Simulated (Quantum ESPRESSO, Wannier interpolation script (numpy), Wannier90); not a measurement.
# MnPt3: cost and accuracy of the Hall conductivities, part 2 of 3

Cheaper and tighter settings are run for MnPt3. Which results move, and what do they cost?

Quantum ESPRESSO and Wannier90; PBE, plane waves, spinors with spin–orbit coupling; Wannier interpolation.

So far. Step 7 (Self-consistent run, Quantum ESPRESSO): The run ends ferromagnetic, in the typed pattern. Step 7 (Self-consistent run, Quantum ESPRESSO): Against the run before, the free energy moves by -70 meV an atom.

## 8. Wannier90

Level of this step: PBE plane-wave DFT on spinors with spin-orbit coupling, PseudoDojo norm-conserving fully relativistic potentials; Wannier functions (Wannier90).

Wannier90 is run for this member, with no localisation steps.

Input file w.win:

```
num_wann = 72
num_bands = 146
exclude_bands = 1-32
dis_win_max = 64.55
dis_froz_max = 24.71
dis_num_iter = 100
dis_conv_tol = 1e-7
dis_mix_ratio = 0.8
num_iter = 0
conv_tol = 1e-6
conv_window = 4
num_print_cycles = 50
guiding_centres = true
spinors = true
spn_formatted = true
write_u_matrices = true
begin projections
f=0.000000,0.000000,0.000000:s;p;d
f=0.000000,0.500000,0.500000:s;p;d
f=0.500000,0.000000,0.500000:s;p;d
f=0.500000,0.500000,0.000000:s;p;d
end projections
begin unit_cell_cart
ang
 3.90000000 0.00000000 0.00000000
 0.00000000 3.90000000 0.00000000
 0.00000000 0.00000000 3.90000000
end unit_cell_cart
begin atoms_frac
Mn 0.00000000 0.00000000 0.00000000
Pt 0.00000000 0.50000000 0.50000000
Pt 0.50000000 0.00000000 0.50000000
Pt 0.50000000 0.50000000 0.00000000
end atoms_frac
mp_grid = 4 4 4
begin kpoints
 0.0000000000 0.0000000000 0.0000000000
 0.0000000000 0.0000000000 0.2500000000
 0.0000000000 0.0000000000 0.5000000000
 ... (the rest of the uniform mesh)
end kpoints
```

The run is started by

```console
$ OMP_NUM_THREADS=1 mpirun -n 8 wannier90.x w > wannier90.out
```

The log of the run:

```text
[excerpt: banners, tables of k-points and intermediate centres left out]
                                    SYSTEM
                                    ------
                              Lattice Vectors (Ang)
                    a_1     3.900000   0.000000   0.000000
                    a_2     0.000000   3.900000   0.000000
                    a_3     0.000000   0.000000   3.900000
                   Unit Cell Volume:      59.31900  (Ang^3)
                        Reciprocal-Space Vectors (Ang^-1)
                    b_1     1.611073   0.000000   0.000000
[...]
 All done: wannier90 exiting
```

Wannier90's subspace iteration was stopped at its cap, which is common practice; the check of the interpolation is the first test of the model.

Read from the output:

* gauge-invariant spread: 53.58 Å²
* diagonal spread: 6.70e-4 Å²
* off-diagonal spread: 39.79 Å²
* total spread: 93.37 Å²

Interpolated by postw90 (geninterp) along a path through the zone, the model misses the run's bands near the Fermi energy by 4.1 meV r.m.s. (24 meV at most).

## 9. Berry-phase sums

The same sums are made on Wannier90's model.

Input file berry.in:

```
seed = w
model = wannier90
reduce_mesh = true
fermi_energy = 21.71210
temperature = 300
threads = 8
electrons = 37
moments = 0.000 -0.000 3.774  -0.000 0.000 0.115  -0.000 0.000 0.115  -0.000 -0.000 0.113
meshes = 24 24 24  52 52 52  80 80 80
outer_window = 11.66 64.55
frozen_window = 11.66 24.71
l_leaves_out = 2 5 8 11  # p shells of the metals
broadening = 0.1
plane = -0.5 -0.5 -0.0  1 0 0  0 1 0
plane_points = 61
node_window = 0.2
node_mesh = 10
```

The run is started by

```console
$ python berry.py berry.in
```

The log of the run:

```text
Wannier interpolation of Berry-phase quantities

 bands 146, functions 72, k-points 64 (4 4 4), neighbours 6
 states in the outer window: 134 to 145; frozen: 44 to 48
 subspace: Omega_I = 53.5756 A^2 [...]; least singular value of the projections 1.42e-01; [...]; share on the trial orbitals 0.9919
 total spread 93.3677 A^2
   n      centre (A)                     spread (A^2)
   1    0.0000    0.0000    0.0000     1.6702
   2    0.0000    0.0000    0.0000     1.7737
   3    0.0000    0.0000    0.0000     1.7264
   4    0.0000    0.0000    0.0000     1.8539
   5    0.0000    0.0000    0.0000     1.7272
   6    0.0000    0.0000    0.0000     1.8477
[...]
sums are averaged over 16 operations of the point group (8 with time reversal)
 Fermi level of the model for 37 electrons at 300 K: 21.6796 eV (-33 meV from the typed one)
 model ready after 17 s

 anomalous Hall conductivity at the Fermi level (S/cm)
   mesh            T = 0: yz          zx          xy    |  T: yz          zx          xy       seconds   points summed
   24   24   24          0.0         0.0     -1436.1  |         0.0         0.0     -1439.3      23.2     13824
   52   52   52          0.0         0.0     -1394.3  |         0.0         0.0     -1421.3      21.6     12544
   80   80   80          0.0         0.0     -1283.7  |         0.0         0.0     -1372.3      77.1     46464
 mesh 24 24 24: spin Hall z:xy x:yz y:zx     844.0    -242.0     327.8; orbital    1795.0    1459.7    1764.1; Nernst   0.000   0.000  -3.650
 mesh 52 52 52: spin Hall z:xy x:yz y:zx     815.6    -223.7     325.2; orbital    1801.2    1511.9    1758.8; Nernst   0.000   0.000  -2.320
 mesh 80 80 80: spin Hall z:xy x:yz y:zx     810.1    -238.4     329.9; orbital    1791.6    1481.5    1764.5; Nernst   0.000   0.000  -2.310
 largest part removed by the averaging on the shifted mesh 24 24 24 (noise of model and mesh): ahc 11, shc 36, ohc 55

 at the Fermi level, T = 300 K: states below 37.000, density of states 3.337 /eV a cell
 anomalous Nernst conductivity yz zx xy (A/(m K)):     0.000     0.000    -2.310
 plasma energies xx yy zz (eV):    5.103    5.103    5.174
 spin moment of the model (muB):    0.000    0.000    4.187
 orbital moment about the atoms (muB):   0.0000   0.0000   0.0439
 spin Hall conductivity ((hbar/e) S/cm); rows current, columns field
   x         0.0        0.0        0.0
             0.0        0.0     -238.4
             0.0     -329.9        0.0
   y         0.0        0.0      238.4
             0.0        0.0        0.0
           329.9        0.0        0.0
   z         0.0      810.1        0.0
          -810.1        0.0        0.0
             0.0        0.0        0.0
 orbital (atom-centred) Hall conductivity ((hbar/e) S/cm); rows current, columns field
   x         0.0        0.0        0.0
             0.0        0.0     1481.5
             0.0    -1764.5        0.0
   y         0.0        0.0    -1481.5
             0.0        0.0        0.0
          1764.5        0.0        0.0
   z         0.0     1791.6        0.0
         -1791.6        0.0        0.0
             0.0        0.0        0.0
[...]
curvature map on 61 x 61 points: largest |Omega| x y z (A^2)        0.0        0.0      436.7

 touching points of neighbouring bands within 0.2 eV: 33 found (23 s; the search isn't exhaustive)
    k (fractional)              lower band  E-EF (eV)  Chern number
   0.0223   0.0223   0.2176       35      -0.097       +1
   0.1006   0.1135   0.5000       38       0.148 line or unresolved
   0.0184  -0.0015   0.0000       30       0.192 line or unresolved
   0.3105  -0.1789   0.0000       37      -0.013 line or unresolved
  -0.1789   0.3105   0.0000       37      -0.013 line or unresolved
   0.5000  -0.5000  -0.4635       38       0.047       -1
  -0.3611  -0.3611   0.4850       37       0.042       -1
   0.4150  -0.5000  -0.4989       37       0.020 line or unresolved
  -0.5000   0.4150  -0.4989       37       0.020 line or unresolved
   0.0229   0.0000  -0.1810       34      -0.015       +1
   0.0000  -0.1142  -0.0587       32      -0.083       +1
  -0.1142   0.0000  -0.0587       32      -0.083       +1
   0.2207   0.0171   0.0000       36      -0.076 line or unresolved
   0.0171   0.2207   0.0000       36      -0.076 line or unresolved
   0.5000  -0.5000  -0.3969       37       0.084       -1
   0.0000   0.2014   0.0469       35      -0.035       +1
   0.2014   0.0000   0.0469       35      -0.035       +1
  -0.3611   0.3611   0.4850       37       0.042       -1
   0.3611  -0.3611   0.4850       37       0.042       -1
   0.3611   0.3611   0.4850       37       0.042       -1
  -0.3611  -0.3611  -0.4850       37       0.042       +1
   0.3611   0.3611  -0.4850       37       0.042       +1
  -0.3611   0.3611  -0.4850       37       0.042       +1
   0.3611  -0.3611  -0.4850       37       0.042       +1
  -0.3906  -0.5000   0.3712       37       0.088 line or unresolved
  -0.5000  -0.3906   0.3712       37       0.088 line or unresolved
   0.5000  -0.5000  -0.4152       38       0.105       +1
   0.0000  -0.2014   0.0469       35      -0.035       +1
  -0.2014   0.0000   0.0469       35      -0.035       +1
   0.5000  -0.1239  -0.0947       38       0.128 line or unresolved
  -0.1239   0.5000  -0.0947       38       0.128 line or unresolved
   0.0985   0.5000   0.2009       38      -0.151 line or unresolved
   0.5000   0.0985   0.2009       38      -0.151 line or unresolved

 done after 183 s
```

Run time: 3.1 min. Hardware: 8 threads; peak memory 0.99 GiB; 18 min of CPU time.

Counting electrons on the dense mesh moves the Fermi energy by -33 meV from the typed one; the mesh and smearing of the self-consistent run and the miss of the model all enter. All sums of the script use the moved value.

The model follows the run's bands within 1.5 eV of the Fermi energy to 4.1 meV r.m.s. and 24 meV at worst, inside the 50 and 400 meV that were set as limits.

On the meshes from coarse to fine the Hall conductivity along the spin axis at 300 K reads -1439, -1421 and -1372 S/cm. The last step changes it by about 4 %.

On the meshes from coarse to fine the spin Hall component z:xy at 300 K reads 844, 816 and 810 (hbar/e) S/cm. The last step changes it by under 1 %, so at the Fermi energy the sum has settled for this model.

## 10. Self-consistent run, Quantum ESPRESSO

The chain is run anew with the cutoff, the self-consistent mesh, the Wannier mesh and the top of the frozen window raised together, so their effects aren't told apart.

Starting order: parallel moments, majority spin along (0.00, 0.00, 1.00).

Input file scf.in:

```
&control
  calculation = 'scf', prefix = 'w', outdir = './tmp', pseudo_dir = './pseudo'
/
&system
  ibrav = 0, nat = 4, ntyp = 2
  ecutwfc = 96
  occupations = 'smearing', smearing = 'fd', degauss = 0.003675
  nbnd = 107
  noncolin = .true., lspinorb = .true.
  starting_magnetization(1) = 0.350, angle1(1) = 0.0000, angle2(1) = 0.0000
/
&electrons
  conv_thr = 1e-09, mixing_beta = 0.4, mixing_mode = 'plain', electron_maxstep = 100
/
CELL_PARAMETERS angstrom
 3.90000000 0.00000000 0.00000000
 0.00000000 3.90000000 0.00000000
 0.00000000 0.00000000 3.90000000
ATOMIC_SPECIES
 Mn 1.0 Mn.upf
 Pt 1.0 Pt.upf
ATOMIC_POSITIONS crystal
 Mn 0.00000000 0.00000000 0.00000000
 Pt 0.00000000 0.50000000 0.50000000
 Pt 0.50000000 0.00000000 0.50000000
 Pt 0.50000000 0.50000000 0.00000000
K_POINTS automatic
 7 7 7 0 0 0
```

The run is started by

```console
$ OMP_NUM_THREADS=1 mpirun -n 8 pw.x -nk 8 -in scf.in > scf.out
```

The log of the run:

```text
[excerpt: banner, timings and solver notes left out]
[banner, memory and clock lines left out]
     bravais-lattice index     =            0
     lattice parameter (alat)  =       7.3699  a.u.
     unit-cell volume          =     400.3045 (a.u.)^3
     number of atoms/cell      =            4
     number of atomic types    =            2
     number of electrons       =        69.00
[...]
xc contribution           =    -179.85180484 Ry
     ewald contribution        =    -742.52407023 Ry
     total magnetization       =    -0.00     0.00     4.21 Bohr mag/cell
     absolute magnetization    =     4.47 Bohr mag/cell
     convergence has been achieved in  14 iterations
     XML data file, charge density, pseudopotentials, collected wavefunctions
                                        0.00s GPU  (     299 calls)
                                        0.00s GPU  (     299 calls)
[key lines of the parts left out:]
!    total energy              =   -1002.80426078 Ry
the Fermi energy is    21.7042 ev
```

Wall time 3 min (8 MPI ranks); 24 min of CPU time.

Read from the output:

| Property | Result |
| --- | --- |
| Fermi energy | 21.70 eV |
| magnetization | 0, 0, 4.21 μB |
| absolute magnetization | 4.47 μB |

The run ends ferromagnetic, in the typed pattern.

Against the run before, the free energy moves by -16 meV an atom.

## 11. Wannier90

Wannier90 is run for this member, with no localisation steps.

Edit w.win of step 8 so:

```diff
@@ -3,4 +3,4 @@
 exclude_bands = 1-32
-dis_win_max = 64.55
-dis_froz_max = 24.71
+dis_win_max = 64.54
+dis_froz_max = 25.7
 dis_num_iter = 100
@@ -34,7 +34,7 @@
 end atoms_frac
-mp_grid = 4 4 4
+mp_grid = 5 5 5
 begin kpoints
  0.0000000000 0.0000000000 0.0000000000
- 0.0000000000 0.0000000000 0.2500000000
- 0.0000000000 0.0000000000 0.5000000000
+ 0.0000000000 0.0000000000 0.2000000000
+ 0.0000000000 0.0000000000 0.4000000000
  ... (the rest of the uniform mesh)
```

The run is started by

```console
$ OMP_NUM_THREADS=1 mpirun -n 8 wannier90.x w > wannier90.out
```

The log of the run:

```text
[excerpt: banners, tables of k-points and intermediate centres left out]
                                    SYSTEM
                                    ------
                              Lattice Vectors (Ang)
                    a_1     3.900000   0.000000   0.000000
                    a_2     0.000000   3.900000   0.000000
                    a_3     0.000000   0.000000   3.900000
                   Unit Cell Volume:      59.31900  (Ang^3)
                        Reciprocal-Space Vectors (Ang^-1)
                    b_1     1.611073   0.000000   0.000000
[...]
 All done: wannier90 exiting
```

Wannier90's subspace iteration was stopped at its cap, which is common practice; the check of the interpolation is the first test of the model.

Numbers from this step:

```yaml
gauge_invariant_spread: 55.16 Å²
diagonal_spread: 5.68e-4 Å²
off_diagonal_spread: 41.34 Å²
total_spread: 96.50 Å²
```

Interpolated by postw90 (geninterp) along a path through the zone, the model misses the run's bands near the Fermi energy by 4.7 meV r.m.s. (64 meV at most).

[end of part 2 of 3]

[Logs and program files are shortened in this print: banners, set-up blocks, solver, clock and traceback lines can be left out without a mark of their own.]

[Logs are printed without paths, hosts, clocks, repeated set-up lines and the standing remarks that a program may print on its own settings, such as how far it seeks lower states.]

[Hosts, paths, dates, database ids (printed as entryN), source tags and the programs' standing remarks are cut or masked in the printed files.]

[Where a cell is said to come from a database of computed structures, the database is the Materials Project.]

[Lattice constants of own cells that a recipe calls measured were typed without a cited source.]

[This study's Quantum ESPRESSO runs used version 7.5.]
